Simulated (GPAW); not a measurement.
# Bands by layer and vacuum level of the (110) face of fcc Sr (8-atom slab)

Aim: the bands that angle-resolved photoemission would see on the (110) face of fcc Sr (8-atom slab), and the vacuum level.

Method: DFT, PBEsol, PAW datasets of GPAW, plane waves, scalar-relativistic, in GPAW 26.7.0.

**1. The structure**

The cell holds 8 atoms: 8 Sr. Its edges and angles: a = 6.085 Å, b = 4.303 Å, c = 28.059 Å, α = 90.0°, β = 90.0°, γ = 90.0°. It derives from Sr. How the cell was made: stoichiometric; both faces alike. Regions: L1, 1 atom (1 Sr); L2, 1 atom (1 Sr); L3, 1 atom (1 Sr); mid, 2 atoms (2 Sr); rest, 3 atoms (3 Sr). Vacuum lies along c.

Structure file:

```xyz
8
Lattice="6.0847 0.0000 0.0000 0.0000 4.3025 0.0000 0.0000 0.0000 28.0589" Properties=species:S:1:pos:R:3
Sr    6.0847    0.0000   21.5589
Sr    3.0423    2.1513   19.4076
Sr    6.0847    0.0000   17.2563
Sr    3.0423    2.1513   15.1051
Sr    6.0847    0.0000   12.9538
Sr    3.0423    2.1513   10.8025
Sr    6.0847    0.0000    8.6513
Sr    3.0423    2.1513    6.5000
```

**2. Relaxation**

The cut or typed positions aren't at rest, and spectra shift with geometry, so the relaxation comes first. 2 atoms are held to stand for the bulk.

Contents of run.py:

```python
import json
import numpy as np
from ase import Atoms
from ase.parallel import paropen
from gpaw import GPAW, PW, FermiDirac, Mixer, MixerDif, setup_paths
from ase.constraints import FixAtoms
from ase.optimize import BFGS

setup_paths.insert(0, '.')
atoms = Atoms(['Sr', 'Sr', 'Sr', 'Sr', 'Sr', 'Sr', 'Sr', 'Sr'],
              cell=[[6.0847, 0.0, 0.0], [0.0, 4.302533, 0.0], [0.0, 0.0, 28.058864]],
              scaled_positions=[[1.0, 0.0, 0.768344], [0.5, 0.5, 0.691674], [1.0, 0.0, 0.615005], [0.5, 0.5, 0.538335], [1.0, 0.0, 0.461665], [0.5, 0.5, 0.384995], [1.0, 0.0, 0.308326], [0.5, 0.5, 0.231656]],
              pbc=(True, True, True))
params = dict(mode=PW(420),
              xc='PBEsol',
              kpts={'size': (6, 8, 1), 'gamma': True},
              occupations=FermiDirac(0.05),
              nbands=-8,
              maxiter=200,
              txt='gs.txt',
              mixer=Mixer(0.05, 8, 80))
atoms.set_constraint(FixAtoms([3, 4]))
atoms.calc = calc = GPAW(**params)
opt = BFGS(atoms, trajectory='relax.traj', logfile='relax.log')
done = opt.run(fmax=0.03, steps=45)
atoms.get_potential_energy()
ef = calc.get_fermi_level()
nk, ns = len(calc.get_ibz_k_points()), calc.get_number_of_spins()
out = dict(free=atoms.get_potential_energy(force_consistent=True), ef=ef, nel=calc.get_number_of_electrons(), cell=atoms.cell[:], frac=atoms.get_scaled_positions(wrap=False),
           eig=[[calc.get_eigenvalues(k, s) for k in range(nk)] for s in range(ns)], forces=atoms.get_forces(apply_constraint=False), done=bool(done))
out['v'] = calc.get_electrostatic_potential().mean(axis=(0, 1))
with paropen('out.json', 'w') as f:
    json.dump(out, f, default=lambda a: a.tolist())
```

Run with:

```sh
$ gpaw-setup -f PBEsol Sr > setup.log
$ OMP_NUM_THREADS=1 mpirun -n 4 gpaw python run.py > run.log
```

Numbers of over 12 decimals in the logs are rounded to 6 here.

Output:

```text
__  _  _
 | _ |_)|_||  |
 |__||  | ||/\| - 26.7.0

units:  Angstrom and eV
cores:  4
OpenMP: True

Versions:

Paths:

Git-hashes:

OMP_NUM_THREADS: 1

Environment variables:
  GPAW_CPUPY:          False
  GPAW_DEBUG:          False
  GPAW_MPI_BACKEND:    cgpaw
  GPAW_MPI_OPTIONS:    None
  GPAW_NO_C_EXTENSION: False
  GPAW_NO_GPU_MPI:     False
  GPAW_TRACE:          False
  GPAW_USE_GPUS:       False

Input parameters:
  mode=PW(ecut=420.0),
  kpts=MonkhorstPack(size=(6, 8, 1), gamma=True),
  maxiter=200,
  mixer=Pulay(name='pulay', nmaxold=8, beta=0.05, weight=80, sigma=0.015, g_ss=None),
  nbands=-8,
  occupations=Occupations(name='fermi-dirac', width=0.05, fixmagmom=False),
  xc=XC(name='PBEsol')

Diagonalizing LCAO Hamiltonian
Converting LCAO to pw mode
    .--------------.
   /|              |
  / |              |
 *  |              |
 |  |              |
 |  |              |
 |  |              |
 |  |              |
 |  |              |
 |  |              |
 |  |              |
 Sr |              |
 |  |     Sr       |
 |  |              |
 |  |              |
 |  |              |
 Sr |              |
 |  |     Sr       |
 |  |              |
 |  |              |
 |  |              |
 Sr |              |
 |  |     Sr       |
 |  |              |
 |  |              |
 |  |              |
[...]
Sr |              |
 |  |     Sr       |
[...]
|  .--------------.
 | /              /
 |/              /
 *--------------*

Atoms  # Å, Bohr magnetons
|   | symbol |        x |        y |         z |    initial magnetic moments |
|---|--------|----------|----------|-----------|-----------------------------|
| 0 |     Sr | 6.084700 | 0.000000 | 21.558860 | ( 0.0000,  0.0000,  0.0000) |
| 1 |     Sr | 3.042350 | 2.151267 | 19.407587 | ( 0.0000,  0.0000,  0.0000) |
| 2 |     Sr | 6.084700 | 0.000000 | 17.256342 | ( 0.0000,  0.0000,  0.0000) |
| 3 |     Sr | 3.042350 | 2.151267 | 15.105069 | ( 0.0000,  0.0000,  0.0000) |
| 4 |     Sr | 6.084700 | 0.000000 | 12.953795 | ( 0.0000,  0.0000,  0.0000) |
| 5 |     Sr | 3.042350 | 2.151267 | 10.802522 | ( 0.0000,  0.0000,  0.0000) |
| 6 |     Sr | 6.084700 | 0.000000 |  8.651277 | ( 0.0000,  0.0000,  0.0000) |
| 7 |     Sr | 3.042350 | 2.151267 |  6.500004 | ( 0.0000,  0.0000,  0.0000) |

Unit cell  # Å
| periodic |        x |        y |         z |   lengths |    angles |
|----------|----------|----------|-----------|-----------|-----------|
|      yes | 6.084700 | 0.000000 |  0.000000 |  6.084700 | 90.000000 |
|      yes | 0.000000 | 4.302533 |  0.000000 |  4.302533 | 90.000000 |
|      yes | 0.000000 | 0.000000 | 28.058864 | 28.058864 | 90.000000 |

Number of symmetries: 4
Symmetry operations  # r_c * U_cc + t_c -> r_c
|   | kind |            matrix            |
|---|------|------------------------------|
| 0 |  E   |  1, 0, 0,  0, 1, 0,  0, 0, 1 |
| 1 |  σ   |  1, 0, 0,  0,-1, 0,  0, 0, 1 |
| 2 |  σ   | -1, 0, 0,  0, 1, 0,  0, 0, 1 |
| 3 |  C2  | -1, 0, 0,  0,-1, 0,  0, 0, 1 |

BZ-sampling:
  Number of BZ points: 48
  Number of IBZ points: 20

  Monkhorst-Pack size: [6, 8, 1]
  Monkhorst-Pack shift: [0.083333, 0.0625, 0.0]

K-points  # in reciprocal-cell coordinates
|     |                                coordinates |     weight |
|-----|--------------------------------------------|------------|
|   0 | (  0.00000000,   0.00000000,   0.00000000) | 0.02083333 |
|   1 | (  0.00000000,   0.12500000,   0.00000000) | 0.04166667 |
|   2 | (  0.00000000,   0.25000000,   0.00000000) | 0.04166667 |
|   3 | (  0.00000000,   0.37500000,   0.00000000) | 0.04166667 |
|   4 | (  0.00000000,   0.50000000,   0.00000000) | 0.02083333 |
|   5 | (  0.16666667,   0.00000000,   0.00000000) | 0.04166667 |
|   6 | (  0.16666667,   0.12500000,   0.00000000) | 0.08333333 |
|   7 | (  0.16666667,   0.25000000,   0.00000000) | 0.08333333 |
|   8 | (  0.16666667,   0.37500000,   0.00000000) | 0.08333333 |
|   9 | (  0.16666667,   0.50000000,   0.00000000) | 0.04166667 |
| ... |                                            |            |
|  19 | (  0.50000000,   0.50000000,   0.00000000) | 0.02083333 |

Plane wave coefficients: 14410
Cutoff: 420.0 eV

Spin-components: 1 (collinear spins)
Bands:           48
Projectors:      40
Spin-degeneracy: 2
Datatype:        complex128

  Storage: CPU
  Wave functions: 221_107_200 bytes (55_276_800 per core)
  Projectors: 101_340_800 bytes (25_335_200 per core)

Parallelization:
  kpt:    4
  domain: 1
  band:   1

Density:
  Valence electrons: 80.0
  Components: 1
  Grid points: [ 30  21 135]
  Charge: 0.0  # |e|

Potential:
  Grid points: [ 30  21 135]

species:
  Sr:
    name:    Strontium
    Z:       38.0
    valence: 10
    core:    28
    charge:  0.0  # [|e|]
    compensation charges:
      type: gauss
      rc: 0.40  # [Å]
      lmax: 2
    cutoffs:
      filter: 2.39  # [Å]
      core: 1.85  # [Å]
    projectors
    | kind |    occ | energy [eV] | rcut [Å] |
    |------|--------|-------------|----------|
    |   4s |  2.000 |     -40.857 |    1.291 |
    |   5s |  2.000 |      -3.535 |    1.291 |
    |   4p |  6.000 |     -22.811 |    1.291 |
    |    p |        |       4.401 |    1.291 |
    |    d |        |       0.000 |    1.254 |

    Using partial waves for Sr as LCAO basis

Reference energy: -691556.685160  # eV

eigensolver:
  PPCG
  Converge bands: occupied
  niter=2

density mixing:
  Pulay-Mixer
  Linear mixing parameters: 0.05
  Old densities: 8
  Fourier metric: weight=80, sigma=0.015

occupation numbers:
  Fermi-Dirac:
    width: 0.0500  # eV

poisson solver:
  ecut: 3360.0  # eV

xc functional:
  name: PBEsol with 2 nearest neighbor stencil

Initialization done in: 1.878 s

convergence criteria:
- Maximum [total energy] change in last 3 cyles: 0.0005 eV / valence electron
- Maximum integral of absolute [dens]ity change: 0.0001 electrons / valence electron
- Maximum integral of absolute [eigenst]ate change: 4e-08 eV^2 / valence electron
maximum number of iterations: 200

SCF iterations
|iter     |     time |      energy | eigst |  dens |
|---------|----------|-------------|-------|-------|
|iter:   1|       0s |  -12.622880 | +0.06 |       |
|iter:   2|       6s |  -13.705567 | -1.06 | -1.45 |
|iter:   3|      13s |  -13.887344 | -1.76 | -1.45 |
|iter:   4|      19s |  -13.891582 | -2.22 | -1.43 |
|iter:   5|      26s |  -13.832802 | -2.28 | -1.43 |
|iter:   6|      33s |  -13.847366 | -2.78 | -1.44 |
|iter:   7|      39s |  -13.895285 | -2.76 | -1.43 |
|iter:   8|      46s |  -14.164849 | -2.85 | -1.41 |
[...]
Entropy:          -0.097844
  Spinorbit:         0.000000
  ----------------------------
  Free energy:     -13.483329
  Extrapolated:    -13.434407

dipole moment: (-95.781558, -67.727795, 0.001118)  # |e|*Ang

Fermi level: 1.125
Eigenvalues  # (at kpt = [0.000, 0.000, 0.000])
| band index |      eig [eV] | occ [0-2] |
|------------|---------------|-----------|
[...]
|        ... |               |           |
[...]
No gap
No difference between direct/indirect transitions

Forces  # eV/Ang
|       x |       y |        z |
|---------|---------|----------|
[...]
Force computation time: 0.789  # s
    .--------------.
   /|              |
  / |              |
 *  |              |
[...]
Sr |              |
 |  |     Sr       |
[...]
Sr |              |
 |  |     Sr       |
[...]
Sr |              |
 |  |     Sr       |
[...]
Sr |              |
 |  |     Sr       |
[...]
|  .--------------.
 | /              /
 |/              /
 *--------------*

Atoms  # Å, Bohr magnetons
|   | symbol |        x |         y |         z |    initial magnetic moments |
|---|--------|----------|-----------|-----------|-----------------------------|
[...]
Unit cell  # Å
| periodic |        x |        y |         z |   lengths |    angles |
|----------|----------|----------|-----------|-----------|-----------|
|      yes | 6.084700 | 0.000000 |  0.000000 |  6.084700 | 90.000000 |
|      yes | 0.000000 | 4.302533 |  0.000000 |  4.302533 | 90.000000 |
|      yes | 0.000000 | 0.000000 | 28.058864 | 28.058864 | 90.000000 |

Initialization done in: 1.082 s

convergence criteria:
- Maximum [total energy] change in last 3 cyles: 0.0005 eV / valence electron
- Maximum integral of absolute [dens]ity change: 0.0001 electrons / valence electron
- Maximum integral of absolute [eigenst]ate change: 4e-08 eV^2 / valence electron
maximum number of iterations: 200

SCF iterations
|iter     |     time |      energy | eigst |  dens |
|---------|----------|-------------|-------|-------|
|iter:   1|     656s |  -13.436206c| -3.66 |       |
[...]
|iter:   9|     708s |  -13.435358c| -7.45c| -4.11c|

Converged in 9 steps
SCF loop duration: 57.920 s (6.436 s/step)
Energy contributions relative to reference atoms: (reference = -691556.685160)

Energy contributions:
  Kinetic:         -13.327599
  Coulomb:          24.502957
  Zero:             -1.190925
  External:          0.000000
  Xc:              -23.370958
  Entropy:          -0.097666
  Spinorbit:         0.000000
  ----------------------------
  Free energy:     -13.484191
  Extrapolated:    -13.435358

dipole moment: (-95.780380, -67.726962, 0.006176)  # |e|*Ang

Fermi level: 1.125
Eigenvalues  # (at kpt = [0.000, 0.000, 0.000])
| band index |      eig [eV] | occ [0-2] |
|------------|---------------|-----------|
[...]
|        ... |               |           |
[...]
No gap
No difference between direct/indirect transitions

Forces  # eV/Ang
|       x |       y |        z |
|---------|---------|----------|
[...]
Force computation time: 0.795  # s
    .--------------.
   /|              |
  / |              |
 *  |              |
[...]
Sr |              |
 |  |     Sr       |
[...]
Sr |              |
 |  |     Sr       |
[...]
Sr |              |
 |  |     Sr       |
[...]
|  |              |
 |  |              |
 Sr |              |
 |  |     Sr       |
 |  |              |
 |  |              |
 |  |              |
 |  |              |
 |  |              |
 |  |              |
 |  .--------------.
 | /              /
 |/              /
 *--------------*

Atoms  # Å, Bohr magnetons
|   | symbol |        x |         y |         z |    initial magnetic moments |
|---|--------|----------|-----------|-----------|-----------------------------|
| 0 |     Sr | 6.084700 |  0.000000 | 21.249676 | ( 0.0000,  0.0000,  0.0000) |
| 1 |     Sr | 3.042350 |  2.151267 | 19.248935 | ( 0.0000,  0.0000,  0.0000) |
| 2 |     Sr | 6.084700 |  0.000000 | 17.172956 | ( 0.0000,  0.0000,  0.0000) |
| 3 |     Sr | 3.042350 |  2.151267 | 15.105069 | ( 0.0000,  0.0000,  0.0000) |
| 4 |     Sr | 6.084700 |  0.000000 | 12.953795 | ( 0.0000,  0.0000,  0.0000) |
| 5 |     Sr | 3.042350 |  2.151267 | 10.882642 | ( 0.0000,  0.0000,  0.0000) |
| 6 |     Sr | 6.084700 | -0.000000 |  8.809705 | ( 0.0000,  0.0000,  0.0000) |
| 7 |     Sr | 3.042350 |  2.151267 |  6.813563 | ( 0.0000,  0.0000,  0.0000) |

Unit cell  # Å
| periodic |        x |        y |         z |   lengths |    angles |
|----------|----------|----------|-----------|-----------|-----------|
|      yes | 6.084700 | 0.000000 |  0.000000 |  6.084700 | 90.000000 |
|      yes | 0.000000 | 4.302533 |  0.000000 |  4.302533 | 90.000000 |
|      yes | 0.000000 | 0.000000 | 28.058864 | 28.058864 | 90.000000 |

Initialization done in: 1.088 s

convergence criteria:
- Maximum [total energy] change in last 3 cyles: 0.0005 eV / valence electron
- Maximum integral of absolute [dens]ity change: 0.0001 electrons / valence electron
- Maximum integral of absolute [eigenst]ate change: 4e-08 eV^2 / valence electron
maximum number of iterations: 200

SCF iterations
|iter     |     time |      energy | eigst |  dens |
|---------|----------|-------------|-------|-------|
|iter:   1|     716s |  -13.463779c| -2.46 |       |
[...]
|iter:   4|     735s |  -13.438495c| -4.83 | -2.61 |
|iter:   5|     742s |  -13.437047c| -4.75 | -2.70 |
|iter:   6|     748s |  -13.437141c| -5.25 | -3.08 |
|iter:   7|     755s |  -13.436683c| -5.23 | -3.04 |
|iter:   8|     761s |  -13.436714c| -6.20 | -3.37 |
|iter:   9|     768s |  -13.436681c| -5.90 | -3.46 |
|iter:  10|     774s |  -13.436699c| -6.75 | -3.72 |
|iter:  11|     781s |  -13.436705c| -7.20 | -3.79 |
|iter:  12|     787s |  -13.436708c| -7.69c| -4.22c|

Converged in 12 steps
SCF loop duration: 77.539 s (6.462 s/step)
Energy contributions relative to reference atoms: (reference = -691556.685160)

Energy contributions:
  Kinetic:         -12.680098
  Coulomb:          24.059814
  Zero:             -1.197573
  External:          0.000000
  Xc:              -23.570417
  Entropy:          -0.096869
  Spinorbit:         0.000000
  ----------------------------
  Free energy:     -13.485142
  Extrapolated:    -13.436708

dipole moment: (-95.780420, -67.726991, 0.003282)  # |e|*Ang

Fermi level: 1.123
Eigenvalues  # (at kpt = [0.000, 0.000, 0.000])
| band index |      eig [eV] | occ [0-2] |
|------------|---------------|-----------|
[...]
|        ... |               |           |
[...]
|         40 |         1.325 |     0.034 |
|         41 |         1.335 |     0.028 |
|         42 |         1.517 |     0.001 |
|         43 |         1.821 |     0.000 |
|         44 |         1.859 |     0.000 |
|         45 |         1.951 |     0.000 |
|         46 |         1.979 |     0.000 |
|         47 |         1.999 |     0.000 |

No gap
No difference between direct/indirect transitions

Forces  # eV/Ang
|       x |       y |        z |
|---------|---------|----------|
| 0.00000 | 0.00000 |  0.01985 |  # Sr   0
| 0.00000 | 0.00000 | -0.02853 |  # Sr   1
| 0.00000 | 0.00000 |  0.01192 |  # Sr   2
| 0.00000 | 0.00000 | -0.07400 |  # Sr   3
| 0.00000 | 0.00000 |  0.07063 |  # Sr   4
| 0.00000 | 0.00000 | -0.00306 |  # Sr   5
| 0.00000 | 0.00000 |  0.02977 |  # Sr   6
| 0.00000 | 0.00000 | -0.02757 |  # Sr   7

Force computation time: 0.789  # s

timing:  # [seconds]
  Total:  797.130  # ━━━━━━━━━━━━━━━━━━━━━━━━━━━━━━━━━━━━━━━━━━━━━━━━━━━━━━━━
  Init:     1.472  #
  SCF:    776.675  # ━━━━━━━━━━━━━━━━━━━━━━━━━━━━━━━━━━━━━━━━━━━━━━━━━━━━━━╸
  Forces:   7.977  # ╸
  Move:     9.818  # ╸

Max RSS: 413.062  # MiB
```

Wall time 13 min (4 MPI ranks of Arm Neoverse V1, shared host).

The steps of the relaxation:

```
step  energy less that of the first step (eV)  largest force (eV/Å)
   1                                   0.0000                0.1565
   2                                  -0.0009                0.1465
   3                                  -0.0168                0.1059
   4                                  -0.0299                0.0961
   5                                  -0.0299                0.0796
   6                                  -0.0305                0.0773
   7                                  -0.0396                0.0398
   8                                  -0.0521                0.0441
   9                                  -0.0530                0.0366
  10                                  -0.0544                0.0298
```

The atoms that moved most (Å):

| atom | dx | dy | dz | length |
| --- | --- | --- | --- | --- |
| Sr8 | 0.000 | 0.000 | 0.314 | 0.314 |
| Sr1 | 0.000 | 0.000 | -0.309 | 0.309 |
| Sr2 | 0.000 | 0.000 | -0.159 | 0.159 |
| Sr7 | 0.000 | 0.000 | 0.158 | 0.158 |
| Sr3 | 0.000 | 0.000 | -0.083 | 0.083 |
| Sr6 | 0.000 | 0.000 | 0.080 | 0.080 |

Final coordinates:

```xyz
8
Lattice="6.0847 0.0000 0.0000 0.0000 4.3025 0.0000 0.0000 0.0000 28.0589" Properties=species:S:1:pos:R:3
Sr    6.0847    0.0000   21.2497
Sr    3.0423    2.1513   19.2489
Sr    6.0847    0.0000   17.1730
Sr    3.0423    2.1513   15.1051
Sr    6.0847    0.0000   12.9538
Sr    3.0423    2.1513   10.8826
Sr    6.0847    0.0000    8.8097
Sr    3.0423    2.1513    6.8136
```

Numbers from this step:

```
free energy               : -13.49 eV
Fermi energy              : 1.123 eV
work function, upper face : 2.598 eV
work function, lower face : 2.598 eV
```

The relaxation ends 6.8 meV an atom lower, with a reported largest force of 0.030 eV/Å.

[end of part 1 of 3]

[Logs are printed without paths, hosts, clocks, repeated set-up lines and the standing remarks that a program may print on its own settings, such as how far it seeks lower states.]

[Hosts, paths, dates, database ids (printed as entryN), source tags and the programs' standing remarks are cut or masked in the printed files.]

[Maps of the electrostatic potential energy from the unnamed code leave out the sawtooth potential of an applied field or a dipole correction, so their vacuum need not be flat; work functions include it.]
